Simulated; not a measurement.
# V_K in KCl (Fm-3m), charge +1

Wanted: the geometry of V_K at charge +1 in KCl (Fm-3m), and the states that it brings. We take a cell of 54 host atoms with 1 K taken out.

Program: an electronic-structure code. Level of theory: plane-wave PAW DFT, PBEsol; relaxation and single points of a defect supercell at fixed charge in a uniform background. Results are calculated unless marked as measured.

## 1. Starting point

The cell holds 53 atoms: 26 K and 27 Cl. Cell: a = 13.243 Å, b = 13.243 Å, c = 13.243 Å, α = 60.0°, β = 60.0°, γ = 60.0°. It derives from KCl (space group Fm-3m). Nearest the centre at fractional (0.667, 0.667, 0.333): Cl28 at 3.12 Å, Cl44 at 3.12 Å, Cl32 at 3.12 Å, Cl46 at 3.12 Å, Cl34 at 3.12 Å, Cl50 at 3.12 Å, K45 at 4.41 Å, K9 at 4.41 Å. The cell carries charge +1.

Screening for the image-charge correction: ε∞ = 2.38, ε0 = 5.25, from a response run on this crystal (DFPT, PBEsol) at that run's own cell.

The cell's shortest repeat is 13.2 Å.

## 2. Relaxing the atoms, PBEsol

Random displacements of about 0.05 Å break the site symmetry at the start, so that the relaxation can reach a distorted minimum if there is one. Forces are taken at one point at (¼, ¼, ¼). The cell holds 1 electron fewer than the neutral one, with a uniform background that keeps it neutral on the whole.

Input file qp1.relax/input.yaml:

```yaml
crystal:
  lattice:
    - [0.0, 9.36444517, 9.36444517]
    - [9.36444517, 0.0, 9.36444517]
    - [9.36444517, 9.36444517, 0.0]
  atoms:
    - { symbol: K, position: [0.0, 0.0, 0.0] }
    - { symbol: Cl, position: [0.16666667, 0.16666667, 0.16666667] }
    - { symbol: K, position: [0.0, 0.0, 0.33333333] }
    - { symbol: Cl, position: [0.16666667, 0.16666667, 0.5] }
    - { symbol: K, position: [0.0, 0.0, 0.66666667] }
    - { symbol: Cl, position: [0.16666667, 0.16666667, 0.83333333] }
    - { symbol: K, position: [0.0, 0.33333333, 0.0] }
    - { symbol: Cl, position: [0.16666667, 0.5, 0.16666667] }
    - { symbol: K, position: [0.0, 0.33333333, 0.33333333] }
    - { symbol: Cl, position: [0.16666667, 0.5, 0.5] }
    - { symbol: K, position: [0.0, 0.33333333, 0.66666667] }
    - { symbol: Cl, position: [0.16666667, 0.5, 0.83333333] }
    - { symbol: K, position: [0.0, 0.66666667, 0.0] }
    - { symbol: Cl, position: [0.16666667, 0.83333333, 0.16666667] }
    - { symbol: K, position: [0.0, 0.66666667, 0.33333333] }
    - { symbol: Cl, position: [0.16666667, 0.83333333, 0.5] }
    - { symbol: K, position: [0.0, 0.66666667, 0.66666667] }
    - { symbol: Cl, position: [0.16666667, 0.83333333, 0.83333333] }
    - { symbol: K, position: [0.33333333, 0.0, 0.0] }
    - { symbol: Cl, position: [0.5, 0.16666667, 0.16666667] }
    - { symbol: K, position: [0.33333333, 0.0, 0.33333333] }
    - { symbol: Cl, position: [0.5, 0.16666667, 0.5] }
    - { symbol: K, position: [0.33333333, 0.0, 0.66666667] }
    - { symbol: Cl, position: [0.5, 0.16666667, 0.83333333] }
    - { symbol: K, position: [0.33333333, 0.33333333, 0.0] }
    - { symbol: Cl, position: [0.5, 0.5, 0.16666667] }
    - { symbol: K, position: [0.33333333, 0.33333333, 0.33333333] }
    - { symbol: Cl, position: [0.5, 0.5, 0.5] }
    - { symbol: K, position: [0.33333333, 0.33333333, 0.66666667] }
    - { symbol: Cl, position: [0.5, 0.5, 0.83333333] }
    - { symbol: K, position: [0.33333333, 0.66666667, 0.0] }
    - { symbol: Cl, position: [0.5, 0.83333333, 0.16666667] }
    - { symbol: K, position: [0.33333333, 0.66666667, 0.33333333] }
    - { symbol: Cl, position: [0.5, 0.83333333, 0.5] }
    - { symbol: K, position: [0.33333333, 0.66666667, 0.66666667] }
    - { symbol: Cl, position: [0.5, 0.83333333, 0.83333333] }
    - { symbol: K, position: [0.66666667, 0.0, 0.0] }
    - { symbol: Cl, position: [0.83333333, 0.16666667, 0.16666667] }
    - { symbol: K, position: [0.66666667, 0.0, 0.33333333] }
    - { symbol: Cl, position: [0.83333333, 0.16666667, 0.5] }
    - { symbol: K, position: [0.66666667, 0.0, 0.66666667] }
    - { symbol: Cl, position: [0.83333333, 0.16666667, 0.83333333] }
    - { symbol: K, position: [0.66666667, 0.33333333, 0.0] }
    - { symbol: Cl, position: [0.83333333, 0.5, 0.16666667] }
    - { symbol: K, position: [0.66666667, 0.33333333, 0.33333333] }
    - { symbol: Cl, position: [0.83333333, 0.5, 0.5] }
    - { symbol: K, position: [0.66666667, 0.33333333, 0.66666667] }
    - { symbol: Cl, position: [0.83333333, 0.5, 0.83333333] }
    - { symbol: K, position: [0.66666667, 0.66666667, 0.0] }
    - { symbol: Cl, position: [0.83333333, 0.83333333, 0.16666667] }
    - { symbol: Cl, position: [0.83333333, 0.83333333, 0.5] }
    - { symbol: K, position: [0.66666667, 0.66666667, 0.66666667] }
    - { symbol: Cl, position: [0.83333333, 0.83333333, 0.83333333] }
  host:
    repeats: [3, 3, 3]
    atoms:
      - { symbol: K, position: [0.0, 0.0, 0.0] }
      - { symbol: Cl, position: [0.5, 0.5, 0.5] }
total_charge: 1
basis:
  ecutwfc: 420
  xc_grid: 2
hamiltonian:
  xc: pbesol
kpoints:
  mp_grid: { grid: [1, 1, 1], shift: [0.25, 0.25, 0.25] }
scf:
  occupations: { method: fixed }
  max_iter: 80
output:
  forces: true
  charged_corrections:
    epsilon: 2.38
    static_epsilon: 5.25
    defect_position: [0.666667, 0.666667, 0.333333]
relax:
  f_tol: 0.02
  max_steps: 80
  random_displacement: { amplitude: 0.05, seed: 2328 }
checkpoint:
  write: "../qp1.relax.run"
  compress: false
  write_wavefunctions: true
  write_every: 100000
```

The run is started by

```bash
$ dft run input.yaml --threads 4 --pin off --max-ram 14131MiB --backend cpu --events-out ev --progress --plain --runs-dir out
```

Numbers of over 12 decimals in the logs are rounded to 6 here.

Log:

```text
[... repeated set-up lines and file paths are left out, and long positions are rounded to six places ...]
Engine: dft, aarch64-unknown-linux-gnu
Pseudopotentials: kind: paw
Pseudopotential: K, paw, valence charge 9, recommended cutoff 420 eV (normal), K.paw
Pseudopotential: Cl, paw, valence charge 7, recommended cutoff 420 eV (normal), Cl.paw
Functional definition: PBEsol
  exchange = pbesol_x
  correlation = pbesol_c
Crystal: 53 atoms, lattice volume = 1642.389 Å³
Basis set: ecut = 420 eV, 32143 PW (Γ), exchange–correlation on 180×180×180 points (8 copies of the dense FFT grid, shifted against one another)
Bands: 264, of which v1, the nominal top of the filled ones, is band 211 counted from 1 (210 counted from 0)
Symmetry: 1 space group operations
k-points: 1
Non-local potential: K, projectors of the file, l = 0: 3, l = 1: 2, l = 2: 2
Non-local potential: Cl, projectors of the file, l = 0: 2, l = 1: 2, l = 2: 2
PAW form: soft (Blöchl's): semilocal exchange-correlation on the pseudo side does not see the compensation charge
PAW frozen core: K, regenerated for the run's functional, and the local potential with it (the file was generated under x = pbe(κ = 0.804, μ = 0.219515), c = pbe(β = 0.066725))
PAW frozen core: Cl, regenerated for the run's functional, and the local potential with it (the file was generated under x = pbe(κ = 0.804, μ = 0.219515), c = pbe(β = 0.066725))
PAW one-centre angular grid: K, 110 points (default); XC on 64 Gauss nodes
PAW one-centre angular grid: Cl, 110 points (default); XC on 64 Gauss nodes
Initial density: superposition of atomic densities (neutral atoms scaled as one to the charged cell's electrons: chi_scale 0, normalization atom), corrected by the library's trained network
Initial wavefunctions: pseudopotential atomic-orbital guess
Functional: x = pbesol(κ = 0.804, μ = 0.123457), c = pbesol(β = 0.046)
SCF iter   1: F=—  HF=-68159.901393 eV  |F-HF|=—  |Δ(HF+E_count)|=         —  Δρ=1.33e-2  dr2=8.81e0  ethr=1.77e-3  ⟨swp⟩=4.0  Hψ=752  notcnv=0  defer=51
preconditioner: auto → Resta (q_TF=auto, 2.175 Å⁻¹)  ε∞=2.5  [insulator: Δε(μ)=0.011 eV  Ē_g=14.325 eV  n_scr=282 (ndim 8)  ℏωp=17.6 eV  f_vac=0.096  ε∞_Penn≈2.5]
SCF iter   2: F=—  HF=-68160.905787 eV  |F-HF|=—  |Δ(HF+E_count)|=    1.00e0  Δρ=1.70e-2  dr2=1.30e1  ethr=1.77e-3  ⟨swp⟩=3.0  Hψ=553  notcnv=0  defer=51
SCF iter   3: F=—  HF=-68160.131199 eV  |F-HF|=—  |Δ(HF+E_count)|=   7.75e-1  Δρ=1.68e-2  dr2=1.29e1  ethr=1.77e-3  ⟨swp⟩=2.0  Hψ=469  notcnv=0  defer=51
SCF iter   4: F=—  HF=-68159.997971 eV  |F-HF|=—  |Δ(HF+E_count)|=   1.33e-1  Δρ=1.69e-2  dr2=1.37e1  ethr=1.77e-3  ⟨swp⟩=2.0  Hψ=393  notcnv=0  defer=51
SCF iter   5: F=—  HF=-68159.528938 eV  |F-HF|=—  |Δ(HF+E_count)|=   4.69e-1  Δρ=1.21e-2  dr2=6.66e0  ethr=1.77e-3  ⟨swp⟩=2.0  Hψ=218  notcnv=0  defer=47
SCF iter   6: F=—  HF=-68159.393122 eV  |F-HF|=—  |Δ(HF+E_count)|=   1.36e-1  Δρ=1.15e-2  dr2=6.17e0  ethr=1.58e-3  ⟨swp⟩=1.0  Hψ=282  notcnv=0  defer=50
SCF iter   7: F=—  HF=-68159.258703 eV  |F-HF|=—  |Δ(HF+E_count)|=   1.34e-1  Δρ=6.26e-3  dr2=1.48e0  ethr=1.46e-3  ⟨swp⟩=1.0  Hψ=217  notcnv=0  defer=47
SCF iter   8: F=—  HF=-68159.181188 eV  |F-HF|=—  |Δ(HF+E_count)|=   7.75e-2  Δρ=7.51e-3  dr2=2.45e0  ethr=3.50e-4  ⟨swp⟩=2.0  Hψ=229  notcnv=0  defer=51
SCF iter   9: F=—  HF=-68159.258832 eV  |F-HF|=—  |Δ(HF+E_count)|=   7.76e-2  Δρ=1.31e-2  dr2=8.38e0  ethr=3.50e-4  ⟨swp⟩=1.0  Hψ=282  notcnv=0  defer=51  recentre
SCF iter  10: F=—  HF=-68159.191307 eV  |F-HF|=—  |Δ(HF+E_count)|=   6.75e-2  Δρ=1.34e-2  dr2=8.73e0  ethr=3.50e-4  ⟨swp⟩=1.0  Hψ=217  notcnv=0  defer=47
[...]
SCF iter  74: F=—  HF=-68159.029119 eV  |F-HF|=—  |Δ(HF+E_count)|=   2.84e-6  Δρ=2.83e-3  dr2=1.52e-1  ethr=1.02e-5  ⟨swp⟩=1.0  Hψ=217  notcnv=0  defer=50
SCF iter  75: F=—  HF=-68159.029091 eV  |F-HF|=—  |Δ(HF+E_count)|=   2.84e-5  Δρ=2.84e-3  dr2=1.53e-1  ethr=1.02e-5  ⟨swp⟩=1.0  Hψ=217  notcnv=0  defer=50
SCF iter  76: F=—  HF=-68159.029089 eV  |F-HF|=—  |Δ(HF+E_count)|=   1.98e-6  Δρ=3.02e-3  dr2=1.74e-1  ethr=1.02e-5  ⟨swp⟩=1.0  Hψ=217  notcnv=0  defer=50
SCF iter  77: F=—  HF=-68159.029083 eV  |F-HF|=—  |Δ(HF+E_count)|=   6.00e-6  Δρ=3.00e-3  dr2=1.70e-1  ethr=1.02e-5  ⟨swp⟩=1.0  Hψ=217  notcnv=0  defer=50
SCF iter  78: F=—  HF=-68159.026157 eV  |F-HF|=—  |Δ(HF+E_count)|=   2.93e-3  Δρ=2.71e-3  dr2=1.36e-1  ethr=1.02e-5  ⟨swp⟩=1.0  Hψ=485  notcnv=0
SCF iter  79: F=—  HF=-68159.026149 eV  |F-HF|=—  |Δ(HF+E_count)|=   8.25e-6  Δρ=2.40e-3  dr2=1.02e-1  ethr=1.02e-5  ⟨swp⟩=1.0  Hψ=485  notcnv=0
SCF iter  80: F=—  HF=-68159.026161 eV  |F-HF|=—  |Δ(HF+E_count)|=   1.24e-5  Δρ=2.84e-3  dr2=1.52e-1  ethr=1.02e-5  ⟨swp⟩=1.0  Hψ=550  notcnv=0
Error: did not converge after 80 iterations: dr2 = 1.52e-1 (threshold 1.00e-5), under the density mixer `msr1`, which `scf.mixing.algorithm: auto` chose by the deck's other keys (type `scf.mixing.algorithm: msr1` to keep it); [...]
```

The job ended after 77 s (4 threads of Arm Neoverse V2, shared host; peak memory 2.2 GiB).

In the SCF lines HF is the Harris–Foulkes energy and dr2 the Hartree energy of the density residual, in eV; the loop may stop once dr2 is under the threshold and the program's other checks hold. Hψ counts applications of the Hamiltonian.

Residual by cycle:

cycle, log10 residual and a bar from the least value:
```
        1        0.9 ##############################
        8        0.4 #######################
       15        0.8 ############################
       23        0.3 #####################
       30       -0.8 #######
       37       -1.1 ###
       44       -1.2 ##
       51       -1.3 
       58       -0.8 #######
       66       -0.8 #######
       73       -0.8 #######
       80       -0.8 #######
```

The run stopped without converging, so none of its numbers is a property of the system.

After 80 cycles the residual stands at 0.15, against 0.15 at cycle 41 and a least value of 0.043. The cap of 80 cycles in the input ended the loop.

The program's message: “Error: did not converge after 80 iterations: dr2 = 1.52e-1 (threshold 1.00e-5), under the density mixer `msr1`, which `scf.mixing.algorithm: auto` chose by the deck's other keys (type `scf.mixing.algo …”

## 3. Relaxation

Each atom starts 0.05 Å or so off its site in a random direction: a symmetric start keeps its symmetry, and would miss off-centre moves and Jahn–Teller distortions. Forces are taken at one point at (¼, ¼, ¼). The cell holds 1 electron fewer than the neutral one, with a uniform background that keeps it neutral on the whole.

Run again with a Fermi–Dirac width of 0.01 eV in place of fixed occupations.

qp1.relax_smeared/input.yaml, as its differences from qp1.relax/input.yaml of step 2:

```diff
@@ -73,3 +73,3 @@
 scf:
-  occupations: { method: fixed }
+  occupations: { method: fermi_dirac, width: 0.01 }
   max_iter: 80
@@ -86,3 +86,3 @@
 checkpoint:
-  write: "../qp1.relax.run"
+  write: "../qp1.relax_smeared.run"
   compress: false
```

Log:

```text
[...]
Crystal: 53 atoms, lattice volume = 1642.389 Å³
Basis set: ecut = 420 eV, 32143 PW (Γ), exchange–correlation on 180×180×180 points (8 copies of the dense FFT grid, shifted against one another)
Bands: 264, of which v1, the nominal top of the filled ones, is band 211 counted from 1 (210 counted from 0)
Symmetry: 1 space group operations
k-points: 1
[...]
SCF iter   1: F=—  HF=-68159.912314 eV  |F-HF|=—  |Δ(HF+E_count)|=         —  Δρ=1.02e-2  dr2=5.28e0  ethr=1.77e-3  ⟨swp⟩=6.0  Hψ=1006  notcnv=0  defer=41
[...]
SCF iter  20: F=-68159.055761 eV  HF=-68159.055768 eV  |F-HF|=6.66e-6  |Δ(HF+E_count)|=   1.31e-6  Δρ=1.14e-5  dr2=7.79e-6  ethr=2.37e-9  ⟨swp⟩=2.0  Hψ=649  notcnv=0
SCF 1 converged in 20 iterations: F = -68159.055761 eV  dr2 = 7.79e-6
[...]
relax step   1: F+E_penalty+E_count = -68159.05576107 eV  Δ(F+E_penalty+E_count) = +0.000e0 eV  max|allowed force component| = 2.044e-1 eV/Å  Δτ_max = 0.0000 Å  (20 SCF iters, dr2 threshold 1.00e-5 eV, accepted)
[... the SCF cycles and remarks between the steps are left out from here to the last step ...]
relax step   2: F+E_penalty+E_count = -68159.24742314 eV  Δ(F+E_penalty+E_count) = -1.917e-1 eV  max|allowed force component| = 1.128e-1 eV/Å  Δτ_max = 0.1280 Å  (17 SCF iters, dr2 threshold 2.61e-6 eV, accepted)
relax step   3: F+E_penalty+E_count = -68159.29275422 eV  Δ(F+E_penalty+E_count) = -4.533e-2 eV  max|allowed force component| = 1.138e-2 eV/Å  Δτ_max = 0.0772 Å  (17 SCF iters, dr2 threshold 7.95e-7 eV, accepted)
iter 1 solved again at ethr=1.43e-10 eV; its pass at ethr=3.10e-3 eV (dr2=6.04e-7 eV) is discarded
[...]
SCF iter   4: F=-68159.292755 eV  HF=-68159.292755 eV  |F-HF|=5.09e-8  |Δ(HF+E_count)|=   6.12e-8  Δρ=1.46e-6  dr2=6.42e-8  ethr=2.37e-11  ⟨swp⟩=3.0  Hψ=672  notcnv=0
SCF 4 converged in 4 iterations: F = -68159.292755 eV  dr2 = 6.42e-8
relax step   4: F+E_penalty+E_count = -68159.29275463 eV  Δ(F+E_penalty+E_count) = -4.164e-7 eV  max|allowed force component| = 1.140e-2 eV/Å  Δτ_max = 0.0000 Å  (4 SCF iters, accepted)
NSCF: frozen V_eff on 1 k-points
the band table was solved once a step of the walk had ended and its energy, with any forces and stress, was formed, with the checks that follow a solve (1224 applications of the Hamiltonian). They found nothing against the state; [...]
SCF converged after 4 iterations
Free energy (F): -68159.292755 eV
[...]
Internal energy: -68159.262807 eV  (E = F + TS)
E sigma→0 (E₀):  -68159.277781 eV
Entropy (-TS):   -0.029948 eV (-0.565 meV/atom)
Fermi energy:    0.669034 eV
[...]
--- Forces (eV/Å), atoms counted from 1 ---
  atom   1  K     -0.00124941    -0.00143440     0.00183883
  atom   2  Cl     0.00193787     0.00147698    -0.00199495
  [... 12 atoms left out ...]
  atom  15  K     -0.00389668    -0.00200958    -0.00418892
  [... 12 atoms left out ...]
  atom  28  Cl     0.00148698    -0.00103658    -0.00978061
  [... 3 atoms left out ...]
  atom  32  Cl    -0.00036772    -0.00929666     0.00287679
  atom  33  K      0.00273523     0.00311308     0.00265762
  atom  34  Cl     0.00898168    -0.00246470    -0.00215409
  atom  35  K     -0.00371119     0.00160906     0.00346362
  [... 3 atoms left out ...]
  atom  39  K     -0.00148069    -0.00222568    -0.00086277
  [... 4 atoms left out ...]
  atom  44  Cl    -0.00610970    -0.00149456     0.00295500
  [... 1 atom left out ...]
  atom  46  Cl     0.00131257     0.01139895    -0.00133846
  [... 3 atoms left out ...]
  atom  50  Cl     0.00028241    -0.00120714     0.00832042
  [... 3 atoms left out ...]
  max |Σ_I F_I| component: 1.62e-5 eV/Å
--- Charged-cell corrections in eV (Makov–Payne, q = +1.000 e, ε = 5.250) ---
  F (periodic)     = -68159.292755  (uncorrected; the corrections below are reported, never added to it)
  E_corr1          = +0.335720  (monopole, q²α_M/2εL)
  F Makov-Payne    = -68158.957035  (F + E_corr1; no measured alignment; for a localised charge, not one spread in a band: unchecked)
  no potential alignment in this run, which stands beside a crystal: run the host's input off dft write-host-input, and read the two finished runs by dft place-levels (neither reads a slab, a wire or a sheet, whose cell leaves a vacuum)
--- Band table (eV) ---
[...]
--- Relaxed structure (4 steps of the walk, 4 accepted, 0 SCFs on fresh bases) ---
  F+E_penalty+E_count = -68159.29275463 eV   max|allowed force component| = 1.140e-2 eV/Å
  atoms:
    - { symbol: K, position: [0.002340, 0.002443, -0.002031] }
    - { symbol: Cl, position: [0.167164, 0.167027, 0.166749] }
    [... 12 atoms left out ...]
    - { symbol: K, position: [-0.003190, 0.667349, 0.333261] }
    [... 12 atoms left out ...]
    - { symbol: Cl, position: [0.492235, 0.492336, 0.507902] }
    [... 3 atoms left out ...]
    - { symbol: Cl, position: [0.492059, 0.841468, 0.158772] }
    - { symbol: K, position: [0.336841, 0.666920, 0.333284] }
    - { symbol: Cl, position: [0.492384, 0.841600, 0.508237] }
    - { symbol: K, position: [0.337331, 0.666978, 0.662912] }
    [... 3 atoms left out ...]
    - { symbol: K, position: [0.666982, -0.003272, 0.333542] }
    [... 4 atoms left out ...]
    - { symbol: Cl, position: [0.841862, 0.491818, 0.158402] }
    [... 1 atom left out ...]
    - { symbol: Cl, position: [0.841600, 0.492574, 0.507590] }
    [... 3 atoms left out ...]
    - { symbol: Cl, position: [0.841616, 0.841713, 0.158554] }
    [... 3 atoms left out ...]
```

Run time: 1.7 min. Hardware: 4 threads; peak memory 2.5 GiB; 6.6 min of CPU time.

The steps of the relaxation:

```csv
step,energy less that of the first step (eV),largest force component (eV/Å)
1,0.0000,0.2044
2,-0.1917,0.1128
3,-0.2370,0.0114
4,-0.2370,0.0114
```

The atoms that moved most (Å, from the sites as typed, ahead of the random displacement, the mean shift of all atoms taken out):

```csv
atom,dx,dy,dz,length
Cl44,-0.157,0.001,-0.002,0.157
Cl34,0.152,0.004,0.001,0.152
Cl50,0.000,0.000,0.151,0.151
Cl32,-0.001,-0.150,-0.003,0.150
Cl28,-0.001,-0.001,-0.150,0.150
Cl46,-0.001,0.147,0.003,0.147
K21,-0.038,0.038,-0.001,0.054
K47,0.000,-0.037,0.036,0.051
```

The largest force component ends at 0.0114 eV/Å, within the tolerance of 0.02 eV/Å. The energy fell by 0.24 eV, counted from the randomly displaced start.

Neighbours of the ideal centre at the end:

```csv
atom,distance (Å)
Cl28,3.266
Cl32,3.270
Cl46,3.270
Cl44,3.275
Cl34,3.276
Cl50,3.278
K47,4.361
K21,4.362
K35,4.363
K45,4.363
K9,4.364
K13,4.365
K49,4.365
K37,4.366
K33,4.367
K39,4.375
```

(Part 1 of 2 ends here.)

[Logs are printed without paths, hosts, clocks, repeated set-up lines and the standing remarks that a program may print on its own settings, such as how far it seeks lower states.]

[Hosts, paths, dates, database ids (printed as entryN), source tags and the programs' standing remarks are cut or masked in the printed files.]

[A defect's name tells the site on which it was built; relaxed atoms can leave that site.]

[For some hosts the program warned that the k-mesh of the response run may be too coarse for force constants and the static dielectric constant; such warnings are not shown here.]
